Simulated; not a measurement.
# From PBEsol to G0W0: Te2Mo (layers cut from the bulk crystal), part 2 of 2

How far does one-shot GW move the PBEsol gap of Te2Mo (layers cut from the bulk crystal)?

PBEsol, then G0W0 on it, plane waves, PAW. Known limits of the many-body steps: finite bands, screening cutoff and k mesh; no spin-orbit coupling in G0W0; screening cutoff under 40 eV in some runs.

So far. Step 2 (Relaxation): The program's warnings for this run: band table not solved further. Step 3 (Bands along the symmetry lines): Over mesh and path the gap is 1.209 eV, from k = (0.333, 0.333, 0.000) to k = (0.200, 0.200, 0.000). The least direct gap found is 1.319 eV, at k = (0.333, 0.333, 0.000). On the 6×6×1 mesh alone the same run gives 1.271 eV, so that mesh misses an edge of PBEsol: 1.271 − 1.209 = +0.062 eV.

## Step 4: The quasiparticle correction

G0W0 replaces the xc potential by a self-energy built once from the orbitals of the start. Levels are corrected in the window of bands that the input names, at points of the mesh.

This step: G0W0 on PBEsol, plane waves, PAW; PAW set soft_1.

File input.yaml:

```yaml
crystal:
  lattice:
    - [3.4443672281, 0.0, 0.0]
    - [-1.722183614, 2.9829095195, 0.0]
    - [0.0, 0.0, 30.5]
  atoms:
    - { symbol: Te, position: [0.3333333333, 0.6666666667, 0.4404721639] }
    - { symbol: Mo, position: [0.6666666667, 0.3333333333, 0.5] }
    - { symbol: Te, position: [0.3333333333, 0.6666666667, 0.5595278361] }
  periodic: [true, true, false]
kpoints:
  mp_grid: { grid: [6, 6, 1] }
hamiltonian:
  xc: pbesol
  pseudopotentials: { kind: paw, paw: { folder: soft_1 }, xc_functional: pbe }
scf:
  occupations: { method: fixed }
  convergence: { dr2_threshold: 1.0e-10 }
gw:
  n_empty_bands: 416
  ecut_chi: 70.0
  qp_bands: [v2, c2]
  qp_kpoints: band_edges
  screening: { model: contour_deformation }
```

The run is started by

```bash
$ dft run input.yaml --threads 2 --pin off --max-ram 73728MiB --backend cuda --events-out ev --progress --plain --runs-dir out --devices 1 --max-vram 13GiB
```

Numbers of over 12 decimals in the logs are rounded to 6 here.

The log of the run:

```text
GPUs: using 1 of 1 available (devices: 1).
[...]
GPU FFT provider: cuFFT
GPU libraries: cuBLAS 13.8.2, cuFFT 12.4.0, cuSOLVER 12.3.4
Crystal: 3 atoms, lattice volume = 313.364 Å³
Basis set: ecut = 420 eV, 6089 PW (Γ)
Bands: 28, of which v1, the nominal top of the filled ones, is band 23 counted from 1 (22 counted from 0)
Symmetry: 12 space group operations
[...]
k-points: 7 of 36 (time reversal used)
[...]
GPU buffer pool allocated for 124416 grid points (all kernels)
[...]
SCF iter   1: F=—  HF=-18702.205843 eV  |F-HF|=—  |Δ(HF+E_count)|=         —  Δρ=2.38e-2  dr2=2.41e0  ethr=3.10e-3  ⟨swp⟩=7.7  Hψ=1012  notcnv=0  defer=19
[...]
SCF iter  14: F=-18701.469908 eV  HF=-18701.469908 eV  |F-HF|=2.91e-11  |Δ(HF+E_count)|=  2.18e-11  Δρ=3.36e-8  dr2=3.84e-12  ethr=1.00e-12  ⟨swp⟩=19.0  Hψ=1286  notcnv=0
SCF 1 converged in 14 iterations: F = -18701.469908 eV  dr2 = 3.84e-12
[...]
NSCF: frozen V_eff on 7 k-points
the band table was solved once the SCF had ended and its energy, with any forces and stress, was formed, with the checks that follow a solve (1263 applications of the Hamiltonian). They found nothing against the state; the energy, forces and stress were not computed again (output.eigenvalues in the input reference)
[...]
G₀W₀ screening: q 1/7
[... further progress lines ...]
SCF converged after 14 iterations
Free energy (F): -18701.469908 eV
[...]
Internal energy: -18701.469908 eV  (E = F + TS)
E sigma→0 (E₀):  -18701.469908 eV
Fermi energy:    -4.883841 eV
[...]
--- Band table (eV; the first three rows and the last of 7) ---
  k-point 0: bands = [... 19 lower, -6.4570, -5.6453, -5.6453, -5.5899, -1.4516 (-1.4516°), -1.4516 (-1.4516°), -1.1557, -1.1557, ... 1 higher]
  k-point 1: bands = [... 19 lower, -6.1185, -6.1148, -5.7204, -5.6155, -2.8107, -2.5074, -1.9307, -1.2177, ... 1 higher]
  k-point 2: bands = [... 19 lower, -6.8611, -6.4914, -5.9756, -5.3579, -3.4008, -2.9336, -2.1076, -1.0161, ... 1 higher]
  k-point 6: bands = [... 19 lower, -8.0624, -7.8254, -6.7353, -4.8838, -3.5644, -3.1097, -2.1077, -0.4674, ... 1 higher]
  ° read free of the cell's end (the report's vacuum.weakly_bound_levels)
--- G₀W₀: contour deformation, 7 samples at zero and on the imaginary axis and 2 off it, 36 q-points, 416 empty bands' worth ---
  eigenvalues of the whole cell's RPA ε∞ on this k-mesh (on a slab, of 1 + 4πα/V) = 1.1997, 5.2322, 5.2322; static W/v taken at q = 0 is 0.395828
  bands read: the sum over 439 bands ends inside a degenerate multiplet in 1 slot, whose members it reads at an even weight; the widest, k=0: bands 439 to 440 (counted from 1) at 1/2 each
  gw.qp_kpoints: band_edges: 7 of 7 stored k-points solved, in 1 pass; an edge of the gap read off the rows below is read off those points alone
    ik  band        ε_KS         Σx   Σc(E_QP)       V_xc       Z   E_QP_lin       E_QP  E_QP is
     0    22     -5.6453   -19.9231     0.9125   -19.2006  0.7073    -5.4564    -5.4553  root
     0    23     -5.5899   -17.7924     0.8980   -16.9369  0.6986    -5.5474    -5.5473  root
     0    24     -1.4516   -12.5629    -3.9051   -17.0093  0.6989    -0.8918    -0.9102  root
     0    25     -1.4516   -12.5629    -3.9051   -17.0093  0.6989    -0.8918    -0.9102  root
     1    22     -5.7204   -16.5728     1.2808   -15.0904  0.7272    -5.9235    -5.9221  root
     1    23     -5.6155   -18.2228     0.9073   -17.3884  0.6970    -5.5426    -5.5425  root
     1    24     -2.8107   -12.4075    -3.7008   -16.6440  0.7090    -2.2592    -2.2750  root
     1    25     -2.5074   -13.2527    -3.7719   -17.6833  0.7196    -1.8270    -1.8487  root
     2    22     -5.9756   -17.8301     1.1282   -16.7442  0.6894    -5.9334    -5.9332  root
     2    23     -5.3579   -18.1999     1.0321   -17.1825  0.7110    -5.3433    -5.3433  root
     2    24     -3.4008   -13.4751    -3.8174   -17.9132  0.7019    -2.7627    -2.7802  root
     2    25     -2.9336   -14.3815    -3.6856   -18.6874  0.6989    -2.2931    -2.3132  root
     3    22     -5.7104   -16.7642     1.0696   -15.6002  0.7099    -5.8051    -5.8047  root
     3    23     -4.9679   -16.7549     0.9360   -15.7039  0.7315    -5.0833    -5.0829  root
     3    24     -3.2331   -16.1327    -3.9620   -20.8557  0.6855    -2.4428    -2.4720  root
     3    25     -2.9964   -14.3436    -4.2923   -19.3038  0.6839    -2.3012    -2.3286  root
     4    22     -5.7294   -16.5620     1.4391   -14.8703  0.7279    -5.9844    -5.9820  root
     4    23     -5.4112   -18.9988     0.9828   -18.1289  0.6966    -5.2987    -5.2983  root
     4    24     -3.6127   -12.8084    -3.4026   -16.7703  0.7148    -3.0412    -3.0534  root
     4    25     -2.8791   -14.0280    -3.9983   -18.6502  0.6932    -2.2330    -2.2552  root
     5    22     -6.4780   -17.5198     1.7826   -15.5425  0.7043    -6.6747    -6.6727  root
     5    23     -5.1468   -17.8162     0.6637   -17.2249  0.7042    -5.0745    -5.0742  root
     5    24     -3.3362   -14.2046    -3.7577   -18.5963  0.6981    -2.6838    -2.7022  root
     5    25     -2.8545   -15.4764    -4.3605   -20.5550  0.6780    -2.1019    -2.1364  root
     6    22     -6.7353   -18.4342     1.9551   -16.3458  0.6885    -6.8696    -6.8686  root
     6    23     -4.8838   -18.1479     0.3640   -17.9328  0.6991    -4.7356    -4.7350  root
     6    24     -3.5644   -15.2623    -3.8522   -19.8208  0.6934    -2.8362    -2.8581  root
     6    25     -3.1097   -12.9089    -3.6953   -17.2428  0.7179    -2.4541    -2.4712  root
```

Run time: 17 s. Hardware: 1 × NVIDIA H100 80GB HBM3 (shared by 6 runs) with 2 threads of AMD EPYC 7R13 (Zen 3), shared host; peak memory 1.7 GiB; 21 s of CPU time.

This step gave:

| Quantity | Value |
| --- | --- |
| bands summed | 439 |
| plane waves in the screening matrix | 431 |
| q-points in the mesh | 36 |
| G0W0 gap over the corrected points | 1.682 eV |
| k of the valence top | 0.3333, 0.3333, 0 |
| k of the conduction bottom | 0.1667, 0.1667, 0 |
| starting gap on the mesh | 1.271 eV |
| Z at the valence top | 0.6991 |
| Z at the conduction bottom | 0.7148 |
| least direct G0W0 gap over the corrected points | 1.877 eV |

Over all 7 irreducible mesh points the G0W0 gap is 1.682 eV, from k = (0.333, 0.333, 0.000) to k = (0.167, 0.167, 0.000). The PBEsol gap of this run on the mesh is 1.271 eV. The two states that bound the G0W0 gap lie that far apart at the start, so the correction of the gap is 1.682 − 1.271 = +0.411 eV.

Labels follow the order of the start: v1 is the top filled band, c1 the lowest empty one; levels that stay degenerate share a row, the window can cut a multiplet, doubted levels are not marked in this list, bands outside the window were not corrected, and the list may be a part of the corrected levels. Levels before and after the correction, in eV, zero at the valence-band top of each column:

```csv
,conduction bottom,valence top
Kohn-Sham,1.27,0.00
G0W0,1.68,0.00
```

```csv
,level,occupation,energy (eV)
Kohn-Sham,(0.167 0.167 0) v2,2,-0.846
Kohn-Sham,(0.167 0.167 0) v1,2,-0.527
Kohn-Sham,(0.167 0.167 0) c1,0,1.271
Kohn-Sham,(0.167 0.167 0) c2,0,2.005
Kohn-Sham,(0.333 0.333 0) v2,2,-1.851
Kohn-Sham,(0.333 0.333 0) v1,2,0.000
Kohn-Sham,(0.333 0.333 0) c1,0,1.319
Kohn-Sham,(0.333 0.333 0) c2,0,1.774
G0W0,(0.167 0.167 0) v2,2,-1.247
G0W0,(0.167 0.167 0) v1,2,-0.563
G0W0,(0.167 0.167 0) c1,0,1.682
G0W0,(0.167 0.167 0) c2,0,2.480
G0W0,(0.333 0.333 0) v2,2,-2.134
G0W0,(0.333 0.333 0) v1,2,0.000
G0W0,(0.333 0.333 0) c1,0,1.877
G0W0,(0.333 0.333 0) c2,0,2.264
```

The parts of the quasiparticle energy for the two states that bound the G0W0 gap, in eV on the run's own scale (QP = start + Σx + Σc − Vxc, with Σc at the quasiparticle energy):

```csv
edge,k,band,start,Σx,Σc,Vxc,Z,QP
valence top,"(0.333, 0.333, 0.000)",23,−4.884,−18.148,0.364,−17.933,0.699,−4.735
conduction bottom,"(0.167, 0.167, 0.000)",24,−3.613,−12.808,−3.403,−16.770,0.715,−3.053
```

## Step 5: Spin-orbit coupling in PBEsol

This run has two-component orbitals with spin-orbit coupling.

This step: DFT, PBEsol with spin-orbit coupling, plane waves, PAW; PAW set soft_1.

File input.yaml:

```yaml
crystal:
  lattice:
    - [3.4443672281, 0.0, 0.0]
    - [-1.722183614, 2.9829095195, 0.0]
    - [0.0, 0.0, 30.5]
  atoms:
    - { symbol: Te, position: [0.3333333333, 0.6666666667, 0.4404721639] }
    - { symbol: Mo, position: [0.6666666667, 0.3333333333, 0.5] }
    - { symbol: Te, position: [0.3333333333, 0.6666666667, 0.5595278361] }
  periodic: [true, true, false]
kpoints:
  mp_grid: { grid: [6, 6, 1] }
  band_path:
    path:
      - [0.0, 0.0, 0.0]
      - [0.5, 0.0, 0.0]
      - [0.3333333333, 0.3333333333, 0.0]
      - [0.2, 0.2, 0.0]
    npoints: 1
hamiltonian:
  xc: pbesol
  pseudopotentials: { kind: paw_fr, paw: { folder: soft_1 }, xc_functional: pbe }
scf:
  occupations: { method: fermi_dirac, width: 0.02 }
  n_extra_bands: 10
magnetization:
  noncollinear: true
  spin_orbit: true
output:
  eigenvalues: true
  forces: true
  stress: true
  write_density: true
  write_potential: true
  elf: true
  volumetric_format: npy
```

The log of the run:

```text
[...]
GPUs: using 1 of 1 available (devices: 1).
[...]
non-collinear run that drives no moment, with spin-orbit: no starting moment large enough to seed its density (crystal.atoms[].spin), no starting occupations that ask for one, no magnetisation constraint and no magnetic field, so the semilocal B_xc is pinned to zero
[...]
GPU FFT provider: cuFFT
GPU libraries: cuBLAS 13.8.2, cuFFT 12.4.0, cuSOLVER 12.3.4
Crystal: 3 atoms, lattice volume = 313.364 Å³
Basis set: ecut = 420 eV, 6089 PW (Γ), exchange–correlation on 48×48×432 points (8 copies of the dense FFT grid, shifted against one another)
Bands: 56, of which v1, the nominal top of the filled ones, is band 46 counted from 1 (45 counted from 0)
Symmetry: 12 space group operations + 12 with time reversal
[...]
k-points: 7 of 36 (time reversal used)
Projection manifold: j_resolved (fully-relativistic pseudo-atomic orbitals)
[...]
GPU buffer pool allocated for 124416 grid points (all kernels)
[...]
SCF iter   1: F=—  HF=-18708.642104 eV  |F-HF|=—  |Δ(HF+E_count)|=         —  Δρ=2.38e-2  dr2=2.43e0  dr2_m=0.00e0 (ungated)  ethr=3.10e-3  |M|=0.00e0 ∫|m|=0.00e0 μB  |m|>n=0.0e0 m-floor=0.0e0 τ_xc=0.0e0  β_m=0.30  ⟨swp⟩=20.3  Hψ=3078  notcnv=0
[...]
spin=Noncollinear: Resta preconditioning applied to the charge; magnetization (m_x, m_y, m_z) channels mix plain (no charge-response kernel on spin).
[...]
SCF converged after 9 iterations
Magnetization: |M| = 0.0000 μB,  M = (+0.0000, +0.0000, +0.0000) μB
Absolute magnetization: 0.0000 μB (∫|m|)
  site 0: m = (+0.0000, +0.0000, +0.0000) μB, |m| = 0.0000 μB  (R = 1.11 Å)
  site 1: m = (+0.0000, +0.0000, +0.0000) μB, |m| = 0.0000 μB  (R = 1.11 Å)
  site 2: m = (+0.0000, +0.0000, +0.0000) μB, |m| = 0.0000 μB  (R = 1.11 Å)
Free energy (F): -18707.911015 eV
[...]
Internal energy: -18707.911015 eV  (E = F + TS)
E sigma→0 (E₀):  -18707.911015 eV
Fermi energy:    -4.207315 eV
[...]
--- Forces (eV/Å), atoms counted from 1 ---
  atom   1  Te     0.00000000     0.00000000    -0.10179690
  atom   2  Mo    -0.00000000    -0.00000000     0.00000000
  atom   3  Te    -0.00000000     0.00000000     0.10179690
  max |Σ_I F_I| component: 4.16e-17 eV/Å
--- 2D stress c σ (N/m, compression-positive) ---
        1.810302      -0.000000       0.000000
       -0.000000       1.810302       0.000000
        0.000000       0.000000       0.000000
  P = ½ c Tr σ = 1.8103 N/m
--- Band table (eV; the first three rows and the last of 7) ---
  k-point 0: bands = [... 42 lower, -5.5157, -5.5157, -5.4807, -5.4807, -1.8064 (-1.8064°), -1.8064 (-1.8064°), -1.4895 (-1.4895°), -1.4895 (-1.4895°), ... 6 higher]
  k-point 1: bands = [... 42 lower, -5.7034, -5.7034, -5.5278, -5.5278, -2.8289, -2.8289, -2.5212, -2.5212, ... 6 higher]
  k-point 2: bands = [... 42 lower, -5.9568, -5.9568, -5.3191, -5.3191, -3.3832, -3.3832, -2.9283, -2.9283, ... 6 higher]
  k-point 6: bands = [... 42 lower, -6.7380, -6.7106, -4.9714, -4.7558, -3.5731, -3.5349, -3.1225, -3.0518, ... 6 higher]
  ° read free of the cell's end (the report's vacuum.weakly_bound_levels)
```

The job ended after 6.5 s (1 × NVIDIA H100 80GB HBM3 (shared by 6 runs) with 2 threads; peak memory 1.2 GiB).

This step gave:

```
gap                             : 1.092 eV
valence top at                  : K
conduction bottom at            : k = (0.200, 0.200, 0.000)
least direct gap                : 1.183 eV
cell height                     : 30.50 Å
thickness between outer atoms   : 3.631 Å
ionisation potential (top face) : 4.756 eV
electron affinity (top face)    : 3.663 eV
```

Over mesh and listed points the gap is 1.092 eV, from k = (0.333, 0.333, 0.000) to k = (0.200, 0.200, 0.000). The least direct gap found is 1.183 eV, at k = (0.333, 0.333, 0.000). On the 6×6×1 mesh alone the same run gives 1.120 eV, so that mesh misses an edge of PBEsol+SOC: 1.120 − 1.092 = +0.028 eV. PBEsol+SOC against PBEsol: 1.092 − 1.209 = −0.117 eV, with the same mesh, set of files (read in its fully relativistic form for the spin-orbit run) and cutoff, and both edges at the same k points. The spin-orbit run sees mesh and listed points alone, so its gap is an upper bound: the coupling can move an edge off these points, the more so as this crystal has no centre of inversion, and the change over the zone, its sign included where it is small, is not known. The program's warnings for this run: xc potential rough in thin density.

## Step 6: The runs together

Each gap is the least one over the points named; times are wall times on shared hosts, not benchmarks. A G0W0 time includes the run's own self-consistent start. Runs with listed points see these and the mesh alone, so an edge that moves elsewhere is missed. Rows marked * are further runs, not shown as steps, whose inputs differ from the G0W0 step on the same start in the columns given; solver thresholds can differ too.

```csv
level,mesh,"files, cutoff","bands summed, screening",points,gap (eV),valence top,conduction bottom,least direct gap (eV),time
PBEsol,6×6×1,"soft_1 PAW, 420 eV",-,mesh and path,1.209,"(0.333, 0.333, 0.000)","(0.200, 0.200, 0.000)",1.319,7.8 s
PBEsol+SOC,6×6×1,"soft_1 PAW, 420 eV",-,mesh and listed points,1.092,"(0.333, 0.333, 0.000)","(0.200, 0.200, 0.000)",1.183,6.5 s
G0W0@PBEsol*,6×6×1,"soft_1 PAW, 420 eV","189, 38 eV",all 7 irreducible mesh points,1.651,"(0.333, 0.333, 0.000)","(0.167, 0.167, 0.000)",1.876,10 s
G0W0@PBEsol,6×6×1,"soft_1 PAW, 420 eV","439, 70 eV",all 7 irreducible mesh points,1.682,"(0.333, 0.333, 0.000)","(0.167, 0.167, 0.000)",1.877,17 s
```

## Step 7: Outcome

```json
{
  "PBEsol gap over mesh and path": "1.209 eV, from k = (0.333, 0.333, 0.000) to k = (0.200, 0.200, 0.000)",
  "G0W0@PBEsol gap over all 7 irreducible mesh points": "1.682 eV, from k = (0.333, 0.333, 0.000) to k = (0.167, 0.167, 0.000)",
  "PBEsol+SOC gap over mesh and listed points": "1.092 eV",
  "GW settings": "6×6×1 mesh, 416 empty bands, screening to 70 eV, PAW set soft_1 files",
  "known limits": "finite bands, screening cutoff and k mesh; no spin-orbit coupling in G0W0; screening cutoff under 40 eV in some runs"
}
```

What this shows: Over all 7 irreducible mesh points the G0W0 gap is 1.682 eV, from k = (0.333, 0.333, 0.000) to k = (0.167, 0.167, 0.000). The PBEsol gap of this run on the mesh is 1.271 eV. The two states that bound the G0W0 gap lie that far apart at the start, so the correction of the gap is 1.682 − 1.271 = +0.411 eV. The valence state moves by −4.735 − (−4.884) = +0.149 eV and the conduction state by −3.053 − (−3.613) = +0.560 eV, on the run's own scale; with 189 bands the edge states move by +0.466 and +0.846 eV, so the split between the edges depends on the bands and cutoff. Over mesh and path, PBEsol puts the conduction bottom at k = (0.200, 0.200, 0.000), where no G0W0 correction was computed. The G0W0 gap over the whole zone is therefore not known from this run; at its settings it can only be equal to or under the 1.682 eV found, and no correction is carried over from another point. For the start itself the gap is 1.209 eV over mesh and path and 1.271 eV on the mesh of the G0W0 run. From 189 bands and 38 eV to 439 bands and 70 eV the gap moves by 1.682 − 1.651 = +0.031 eV; bands and screening cutoff rise together, so their parts are not told apart. Two runs can't test a law of convergence, so the limit is not known. PBEsol+SOC against PBEsol: 1.092 − 1.209 = −0.117 eV, with the same mesh, set of files (read in its fully relativistic form for the spin-orbit run) and cutoff, and both edges at the same k points. The spin-orbit run sees mesh and listed points alone, so its gap is an upper bound: the coupling can move an edge off these points, the more so as this crystal has no centre of inversion, and the change over the zone, its sign included where it is small, is not known. What spin-orbit coupling does to the G0W0 levels was not computed, so no sum with the G0W0 gap is formed. The G0W0 runs are scalar-relativistic. No pair of G0W0 runs that differ in the mesh alone is shown (6×6×1 is a supercell whose nearest images lie 21 Å apart), so the error from the mesh is not known here. G0W0 is shown with one set of atomic data (soft_1 PAW), so the error from the files is not known here. A screening cutoff under 40 eV is crude: G0W0@PBEsol with 189 bands at 38 eV.

[Paths, hosts, dates, memory and timing lines, banners, echoed tables and standing remarks are left out of the program output.]

[Logs are printed without paths, hosts, clocks, repeated set-up lines and the standing remarks that a program may print on its own settings, such as how far it seeks lower states.]

[Runs of the session that timed out or met a known fault of the program may be left out.]

[Cells called generated may have been cut or substituted from an entry of the Crystallography Open Database or the Materials Project.]

[Hosts, paths, dates, database ids (printed as entryN), source tags and the programs' standing remarks are cut or masked in the printed files.]
